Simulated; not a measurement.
## Co2Si: optical spectrum from first principles

Aim: the dielectric function of Co2Si, and the optical constants that follow from it.

Calculated with an electronic-structure code; DFT, PBE, plane-wave PAW, default files, scalar-relativistic, independent-particle optical response without local fields.

## Step 1: Starting point

It takes space group Pnma (No. 62, orthorhombic). Conventional cell: a = 4.918 Å, b = 3.738 Å, c = 7.109 Å, α = 90.00°, β = 90.00°, γ = 90.00°. Nearest to Co lie 5 Si at 2.32 to 2.62 Å and 5 Co at 2.54 to 2.65 Å. Nearest to Co lie 5 Si at 2.34 to 2.57 Å and 5 Co at 2.50 to 2.59 Å. Nearest to Si lie 10 Co at 2.32 to 2.62 Å. Farther neighbours are not listed.

## Step 2: Ground state and bands

The self-consistent density comes first; it also tells whether there is a gap, which decides the occupations and the need for a Drude term.

This step: DFT, PBE, plane-wave PAW, default files, scalar-relativistic, ground state.

input.yaml

```yaml
crystal:
  lattice:
    - [4.918, 0.0, 0.0]
    - [0.0, 3.738, 0.0]
    - [0.0, 0.0, 7.109]
  atoms:
    - { symbol: Co, position: [0.326, 0.75, 0.938] }
    - { symbol: Co, position: [0.674, 0.25, 0.062] }
    - { symbol: Co, position: [0.174, 0.25, 0.438] }
    - { symbol: Co, position: [0.826, 0.75, 0.562] }
    - { symbol: Co, position: [0.462, 0.75, 0.282] }
    - { symbol: Co, position: [0.538, 0.25, 0.718] }
    - { symbol: Co, position: [0.038, 0.25, 0.782] }
    - { symbol: Co, position: [0.962, 0.75, 0.218] }
    - { symbol: Si, position: [0.798, 0.75, 0.889] }
    - { symbol: Si, position: [0.202, 0.25, 0.111] }
    - { symbol: Si, position: [0.702, 0.25, 0.389] }
    - { symbol: Si, position: [0.298, 0.75, 0.611] }
kpoints:
  mp_grid: { grid: [5, 6, 3] }
  band_path:
    path:
      - [[0.0, 0.0, 0.0], [0.0, -0.5, 0.0], [-0.5, -0.5, 0.0], [-0.5, 0.0, 0.0], [0.0, 0.0, 0.0], [0.0, 0.0, -0.5], [0.0, -0.5, -0.5], [-0.5, -0.5, -0.5], [-0.5, 0.0, -0.5], [0.0, 0.0, -0.5]]
      - [[-0.5, 0.0, 0.0], [-0.5, 0.0, -0.5]]
      - [[0.0, -0.5, -0.5], [0.0, -0.5, 0.0]]
      - [[-0.5, -0.5, 0.0], [-0.5, -0.5, -0.5]]
    npoints: 5
scf:
  occupations: { method: fermi_dirac, width: 0.05 }
  n_extra_bands: 16
hamiltonian:
  xc: pbe
  pseudopotentials: { kind: paw }
output:
  forces: true
  stress: true
  populations: true
  write_bands: true
```

Run with:

```console
$ dft run input.yaml --threads 4 --pin off --max-ram 8192MiB --backend cpu --events-out ev --progress --plain --runs-dir out
```

Numbers of over 12 decimals in the logs are rounded to 6 here.

Output:

```text
scf.n_extra_bands = 16 over 76 filled bands (N_el = 152.0): the run solves 92 bands
Engine: dft, aarch64-unknown-linux-gnu
Pseudopotentials: kind: paw
Pseudopotential: Co, paw, valence charge 17, recommended cutoff 420 eV (normal), Co.paw
Pseudopotential: Si, paw, valence charge 4, recommended cutoff 420 eV (normal), Si.paw
Functional definition: PBE
  parameter kappa = 0.804
  parameter beta = 0.066725
  exchange = pbe_x(kappa = kappa, mu = beta*pi^2/3)
  correlation = pbe_c(beta = beta)
Crystal: 12 atoms, lattice volume = 130.688 Å³
Basis set: ecut = 420 eV, 2559 PW (Γ), exchange–correlation on 72×50×96 points (8 copies of the dense FFT grid, shifted against one another)
Bands: 92, of which v1, the nominal top of the filled ones, is band 76 counted from 1 (75 counted from 0)
Symmetry: 8 space group operations
Space group: Pnma (ITA 62), of the structure as read, at distance tolerance 5.1e-5 Å
k-points: 24 of 90
Non-local potential: Co, projectors of the file, l = 0: 3, l = 1: 2, l = 2: 3, l = 3: 1
Non-local potential: Si, projectors of the file, l = 0: 2, l = 1: 2, l = 2: 2
PAW form: soft (Blöchl's): semilocal exchange-correlation on the pseudo side does not see the compensation charge
PAW one-centre angular grid: Co, 590 points (default); XC on 64 Gauss nodes
PAW one-centre angular grid: Si, 110 points (default); XC on 64 Gauss nodes
Initial density: superposition of atomic densities (neutral atoms: chi_scale 0, normalization atom), corrected by the library's trained network
Initial wavefunctions: pseudopotential atomic-orbital guess
Functional: x = pbe(κ = 0.804, μ = 0.219515), c = pbe(β = 0.066725)
SCF iter   1: F=—  HF=-43557.716081 eV  |F-HF|=—  |Δ(HF+E_count)|=         —  Δρ=5.49e-3  dr2=8.83e-3  ethr=1.77e-3  ⟨swp⟩=5.9  Hψ=8089  notcnv=0  defer=2
preconditioner: auto → Kerker (q_TF=auto, 2.798 Å⁻¹)  [metal: Δε(μ)=0.013 eV  Ē_g=5.907 eV  σ=0.050 eV  W_gap=0.07  n_scr=52 (ndim 8)  ℏωp=30.5 eV  f_vac=0.000  D(μ)=14.52/eV (n_scr^D=204)]
SCF iter   2: F=—  HF=-43557.717055 eV  |F-HF|=—  |Δ(HF+E_count)|=   9.74e-4  Δρ=2.75e-3  dr2=2.54e-3  ethr=5.81e-6  ⟨swp⟩=2.1  Hψ=3646  notcnv=0  defer=51
SCF iter   3: F=—  HF=-43557.717511 eV  |F-HF|=—  |Δ(HF+E_count)|=   4.56e-4  Δρ=6.36e-4  dr2=2.50e-4  ethr=1.67e-6  ⟨swp⟩=2.2  Hψ=3272  notcnv=0  defer=51
SCF iter   4: F=—  HF=-43557.717519 eV  |F-HF|=—  |Δ(HF+E_count)|=   7.62e-6  Δρ=2.00e-4  dr2=4.02e-5  ethr=1.64e-7  ⟨swp⟩=2.5  Hψ=3079  notcnv=0  defer=51
SCF iter   5: F=—  HF=-43557.717440 eV  |F-HF|=—  |Δ(HF+E_count)|=   7.87e-5  Δρ=7.60e-5  dr2=6.63e-6  ethr=2.64e-8  ⟨swp⟩=2.7  Hψ=3014  notcnv=0  defer=51
SCF iter   6: F=—  HF=-43557.717439 eV  |F-HF|=—  |Δ(HF+E_count)|=   1.23e-6  Δρ=2.34e-5  dr2=3.79e-7  ethr=4.36e-9  ⟨swp⟩=2.1  Hψ=2692  notcnv=0  defer=51
SCF iter   7: F=-43557.717439 eV  HF=-43557.717439 eV  |F-HF|=1.47e-8  |Δ(HF+E_count)|=   3.35e-8  Δρ=5.80e-6  dr2=2.10e-8  ethr=6.58e-11  ⟨swp⟩=8.3  Hψ=9395  notcnv=0
SCF 1 converged in 7 iterations: F = -43557.717439 eV  dr2 = 2.10e-8
  greatest PAW one-centre occupation: 1.000 electrons in one spin orbital (limit 2), on the Co atom at site 7 (counted from 0), in its partial waves of l = 1
NSCF: frozen V_eff on 64 k-points
SCF converged after 7 iterations
Free energy (F): -43557.717439 eV
Harris-Foulkes:  -43557.717439 eV  (|F-HF|=1.47e-8)
Internal energy: -43557.599817 eV  (E = F + TS)
E sigma→0 (E₀):  -43557.658628 eV
Entropy (-TS):   -0.117622 eV (-9.802 meV/atom)
Fermi energy:    17.083060 eV
--- Per-component energies (eV) ---
  E_band       = -1966.662103
  E_kinetic    = 3824.549512
  E_local      = -26379.908672  (includes V_loc(G=0)·N_el)
  E_nonlocal   = 3742.153004
  E_hartree    = 11313.828138
  E_xc         = -1504.226099
  E_vxc        = -1844.364797  (∫ρ·V_xc dr)
  E_paw        = -14181.068826  (= ΣΔE_a)
  E_vpaw       = -3936.745614  (= ΣTr[D̂ρ^β])
  E_aug_tail   = 0.000686  (compensation charges beyond the density's cutoff)
  E_ewald      = -20372.927561
  E_smearing   = -0.117622  (= −TS)
  E_closure    = 0.000000  (closes the sum)
  Σ components = -43557.717439   (vs F -43557.717439, Δ=0.00e0)
--- Forces (eV/Å), atoms counted from 1 ---
  atom   1  Co     0.00189497     0.00000000    -0.04514062
  atom   2  Co    -0.00189497    -0.00000000     0.04514062
  atom   3  Co    -0.00189497     0.00000000    -0.04514062
  atom   4  Co     0.00189497     0.00000000     0.04514062
  atom   5  Co    -0.02407856    -0.00000000     0.15296291
  atom   6  Co     0.02407856     0.00000000    -0.15296291
  atom   7  Co     0.02407856    -0.00000000     0.15296291
  atom   8  Co    -0.02407856     0.00000000    -0.15296291
  atom   9  Si    -0.09194992    -0.00000000     0.22995673
  atom  10  Si     0.09194992    -0.00000000    -0.22995673
  atom  11  Si     0.09194992    -0.00000000     0.22995673
  atom  12  Si    -0.09194992    -0.00000000    -0.22995673
  max |Σ_I F_I| component: 8.33e-17 eV/Å
--- Stress (GPa, compression-positive) ---
       -5.926070       0.000000       0.000000
        0.000000      -6.668880       0.000000
        0.000000       0.000000      -4.614475
  P = ⅓ Tr σ = -5.7365 GPa (-57.365 kbar)
--- Band table (eV; the first three rows and the last of 24) ---
  k-point 0: bands = [... 72 lower, 16.7329, 16.8134, 16.8704, 17.0309, 17.1389, 17.1818, 17.5116, 17.9708, ... 12 higher]
  k-point 1: bands = [... 72 lower, 16.7200, 16.8423, 16.9777, 17.1080, 17.1297, 17.2165, 17.6990, 17.8193, ... 12 higher]
  k-point 2: bands = [... 72 lower, 16.5925, 16.8504, 16.9464, 17.0547, 17.0714, 17.3648, 17.5285, 18.0773, ... 12 higher]
  k-point 23: bands = [... 72 lower, 16.4914, 16.4914, 16.6657, 16.6657, 17.3115, 17.3115, 17.4443, 17.4443, ... 12 higher]
--- Löwdin populations: 12 sites ---
  site symbol       q [e]
     0     Co     16.6354
     1     Co     16.6354
     2     Co     16.6354
     3     Co     16.6354
     4     Co     16.6192
     5     Co     16.6192
     6     Co     16.6192
     7     Co     16.6192
     8     Si      4.3068
     9     Si      4.3068
    10     Si      4.3068
    11     Si      4.3068
  spilling = 0.011543 (of n_electrons = 152.000000)
```

Elapsed: 21 s, on 4 threads of Arm Neoverse N1, shared host; peak memory 0.85 GiB; 80 s of CPU time.

In the SCF lines HF is the Harris–Foulkes energy and dr2 the Hartree energy of the density residual, in eV; the loop may stop once dr2 is under the threshold and the program's other checks hold. Hψ counts applications of the Hamiltonian.

This run has no spin polarisation, although Co can carry a moment.

Numbers from this step:

* free energy: -43557.7174 eV
* Fermi energy: 17.08 eV
* electrons: 152
* symmetry operations: 8
* pressure: -5.736 GPa
* volume: 130.7 Å³
* gap on the path: 0 eV

There are states at the Fermi level within the smearing, so the occupations stay smeared and the carriers get a Drude term. The cell is left with a pressure of -5.7 GPa and forces up to 0.25 eV/Å, as it stands unrelaxed at this level.

Electronic bands along the path, in eV, zero at the Fermi level; # counts the bands kept:

| point | #41 | #42 | #43 | #44 | #45 | #46 | #47 | #48 |
| --- | --- | --- | --- | --- | --- | --- | --- | --- |
| Γ | -0.35 | -0.27 | -0.21 | -0.05 | 0.06 | 0.10 | 0.43 | 0.89 |
| 0.40 of the way | -0.54 | -0.22 | -0.21 | -0.01 | 0.01 | 0.38 | 0.42 | 1.06 |
| X | -0.77 | -0.77 | -0.37 | -0.37 | 0.08 | 0.08 | 0.09 | 0.09 |
| 0.40 of the way | -0.68 | -0.68 | -0.34 | -0.34 | 0.07 | 0.07 | 0.15 | 0.15 |
| S | -0.43 | -0.43 | -0.43 | -0.43 | 0.26 | 0.26 | 0.26 | 0.26 |
| 0.60 of the way | -0.35 | -0.35 | -0.24 | -0.24 | 0.08 | 0.08 | 1.01 | 1.01 |
| Y | -0.23 | -0.23 | -0.19 | -0.19 | 0.07 | 0.07 | 2.13 | 2.13 |
| 0.40 of the way | -0.41 | -0.32 | -0.15 | -0.03 | 0.05 | 0.09 | 0.99 | 1.90 |
| Γ | -0.35 | -0.27 | -0.21 | -0.05 | 0.06 | 0.10 | 0.43 | 0.89 |
| 0.40 of the way | -0.32 | -0.32 | -0.12 | -0.09 | 0.05 | 0.31 | 0.32 | 0.83 |
| Z | -0.14 | -0.14 | -0.03 | -0.03 | -0.03 | -0.03 | 0.60 | 0.60 |
| 0.40 of the way | -0.40 | -0.40 | -0.10 | -0.10 | 0.24 | 0.24 | 0.48 | 0.48 |
| U | -0.74 | -0.74 | -0.29 | -0.29 | 0.05 | 0.05 | 0.53 | 0.53 |
| 0.40 of the way | -0.73 | -0.73 | -0.21 | -0.21 | 0.01 | 0.01 | 0.47 | 0.47 |
| R | -0.54 | -0.54 | -0.54 | -0.54 | 0.32 | 0.32 | 0.32 | 0.32 |
| 0.60 of the way | -0.45 | -0.45 | -0.15 | -0.15 | 0.58 | 0.58 | 1.13 | 1.13 |
| T | -0.32 | -0.32 | 0.09 | 0.09 | 0.52 | 0.52 | 1.06 | 1.06 |
| 0.40 of the way | -0.25 | -0.25 | 0.08 | 0.08 | 0.35 | 0.35 | 1.08 | 1.08 |
| Z | -0.14 | -0.14 | -0.03 | -0.03 | -0.03 | -0.03 | 0.60 | 0.60 |
| jump to Y | -0.23 | -0.23 | -0.19 | -0.19 | 0.07 | 0.07 | 2.13 | 2.13 |
| 0.40 of the way | -0.28 | -0.28 | -0.01 | -0.01 | 0.08 | 0.08 | 2.08 | 2.08 |
| T | -0.32 | -0.32 | 0.09 | 0.09 | 0.52 | 0.52 | 1.06 | 1.06 |
| jump to U | -0.74 | -0.74 | -0.29 | -0.29 | 0.05 | 0.05 | 0.53 | 0.53 |
| 0.60 of the way | -0.77 | -0.77 | -0.36 | -0.36 | 0.00 | 0.00 | 0.26 | 0.26 |
| X | -0.77 | -0.77 | -0.37 | -0.37 | 0.08 | 0.08 | 0.09 | 0.09 |
| jump to S | -0.43 | -0.43 | -0.43 | -0.43 | 0.26 | 0.26 | 0.26 | 0.26 |

## Step 3: Spectrum

The spectrum is a sum over vertical transitions between filled and empty bands at the fixed density, so many empty bands are needed.

This step: DFT, PBE, plane-wave PAW, default files, scalar-relativistic, independent-particle optical response without local fields.

input.yaml, the sections that differ from step 2:

```yaml
kpoints:
  mp_grid: { grid: [5, 6, 3] }
scf:
  occupations: { method: fermi_dirac, width: 0.05 }
output:
  optics:
    e_range: [0, 14]
    de: 0.05
    sigma: 0.1
    drude_damping: 0.05
    nscf_kmesh: { grid: [4, 6, 4] }
    bands: { spectra_wanted_up_to: 14 }
# crystal, hamiltonian: as in step 2
```

Output:

```text
[...]
Crystal: 12 atoms, lattice volume = 130.688 Å³
Basis set: ecut = 420 eV, 2559 PW (Γ)
Bands: 92, of which v1, the nominal top of the filled ones, is band 76 counted from 1 (75 counted from 0)
Symmetry: 8 space group operations
[...]
k-points: 24 of 90
[...]
SCF iter   1: F=—  HF=-43557.716132 eV  |F-HF|=—  |Δ(HF+E_count)|=         —  Δρ=5.49e-3  dr2=8.82e-3  ethr=1.77e-3  ⟨swp⟩=5.9  Hψ=8089  notcnv=0  defer=2
[...]
SCF iter  11: F=-43557.717522 eV  HF=-43557.717522 eV  |F-HF|=0.00e0  |Δ(HF+E_count)|=  7.28e-12  Δρ=1.04e-7  dr2=7.16e-12  ethr=1.00e-12  ⟨swp⟩=6.3  Hψ=7670  notcnv=0
SCF 1 converged in 11 iterations: F = -43557.717522 eV  dr2 = 7.16e-12
[...]
NSCF: frozen V_eff on 36 k-points
output.optics: what the bands over the 133 summed would add to eps1, eps2 and the energy-loss function is held between a lower and an upper bound (9 Lanczos steps). eps1, eps2 and their loss function (loss_summed_bands) are given on every row as the summed bands alone make them. Along an axis, on a row where the two bounds hold the loss function to about 1 % of the greater of itself and 0.5 % of |1/eps|, its cell (loss_completed) is given, with the completed eps1 and eps2 that it is formed of (a cell that is left empty reads nan in the table and null in the record). The two bounds hold it so along every axis on all 280 rows up to 14.000 eV. [rest of the remark cut]
SCF converged after 11 iterations
Free energy (F): -43557.717522 eV
[...]
Internal energy: -43557.599902 eV  (E = F + TS)
E sigma→0 (E₀):  -43557.658712 eV
Entropy (-TS):   -0.117621 eV (-9.802 meV/atom)
Fermi energy:    17.083063 eV
[...]
--- Band table (eV; the first three rows and the last of 24) ---
  k-point 0: bands = [... 72 lower, 16.7328, 16.8134, 16.8704, 17.0309, 17.1389, 17.1818, 17.5116, 17.9708, ... 12 higher]
  k-point 1: bands = [... 72 lower, 16.7200, 16.8423, 16.9777, 17.1080, 17.1297, 17.2165, 17.6990, 17.8193, ... 12 higher]
  k-point 2: bands = [... 72 lower, 16.5925, 16.8504, 16.9464, 17.0547, 17.0714, 17.3648, 17.5285, 18.0773, ... 12 higher]
  k-point 23: bands = [... 72 lower, 16.4914, 16.4914, 16.6657, 16.6657, 17.3115, 17.3115, 17.4443, 17.4443, ... 12 higher]
```

It took 22 min on 4 threads; peak memory 4 GiB; 61 min of CPU time.

Numbers from this step:

```
main peak of the optical conductivity above 1 eV, first axis : 6.312 eV
Drude plasma energy, first axis                              : 2.179 eV
bands summed                                                 : 133
spectra valid up to                                          : 21.57 eV
program's estimate of the k-sum error in Im epsilon          : 0.06 %
electrons in the f-sum                                       : 55.70
```

The Im ε has structure finer than the step of the table below, so its rows give means over 0.5 eV, whole bins alone (the curve runs from 0.3 to 14 eV). Peaks (eV: height): E ∥ x 1.15: 55.2; E ∥ y 1.10: 63.3.

The Im ε by photon energy; means over each step:

| photon energy (eV) | E ∥ x | E ∥ y | E ∥ z |
| --- | --- | --- | --- |
| 1.0 | 48.3 | 53.7 | 45.9 |
| 1.5 | 30.3 | 35.5 | 25.8 |
| 2.0 | 17.3 | 24.9 | 15.3 |
| 2.5 | 13.8 | 15.8 | 11.3 |
| 3.0 | 11.3 | 10.8 | 9.16 |
| 3.5 | 8.74 | 8.99 | 8.26 |
| 4.0 | 8.37 | 8.17 | 8.43 |
| 4.5 | 7.83 | 8.71 | 8.36 |
| 5.0 | 8.05 | 9.02 | 9.52 |
| 5.5 | 10.4 | 10.1 | 10.7 |
| 6.0 | 10.7 | 9.63 | 10.4 |
| 6.5 | 11.4 | 9.21 | 10.1 |
| 7.0 | 9.33 | 9.28 | 9.33 |
| 7.5 | 8.09 | 8.82 | 8.16 |
| 8.0 | 6.42 | 7.53 | 6.83 |
| 8.5 | 5.94 | 6.08 | 6.05 |
| 9.0 | 5.25 | 5.02 | 5.37 |
| 9.5 | 4.77 | 4.67 | 4.70 |
| 10.0 | 4.03 | 4.73 | 3.99 |
| 10.5 | 3.63 | 3.96 | 3.52 |
| 11.0 | 3.38 | 3.47 | 3.32 |
| 11.5 | 3.08 | 3.13 | 3.04 |
| 12.0 | 2.68 | 2.86 | 2.89 |
| 12.5 | 2.51 | 2.56 | 2.59 |
| 13.0 | 2.18 | 2.18 | 2.26 |
| 13.5 | 2.01 | 1.97 | 2.04 |

(Continued in part 2 of 2.)

[Logs are printed without paths, hosts, clocks, repeated set-up lines and the standing remarks that a program may print on its own settings, such as how far it seeks lower states.]

[Hosts, paths, dates, database ids (printed as entryN), source tags and the programs' standing remarks are cut or masked in the printed files.]
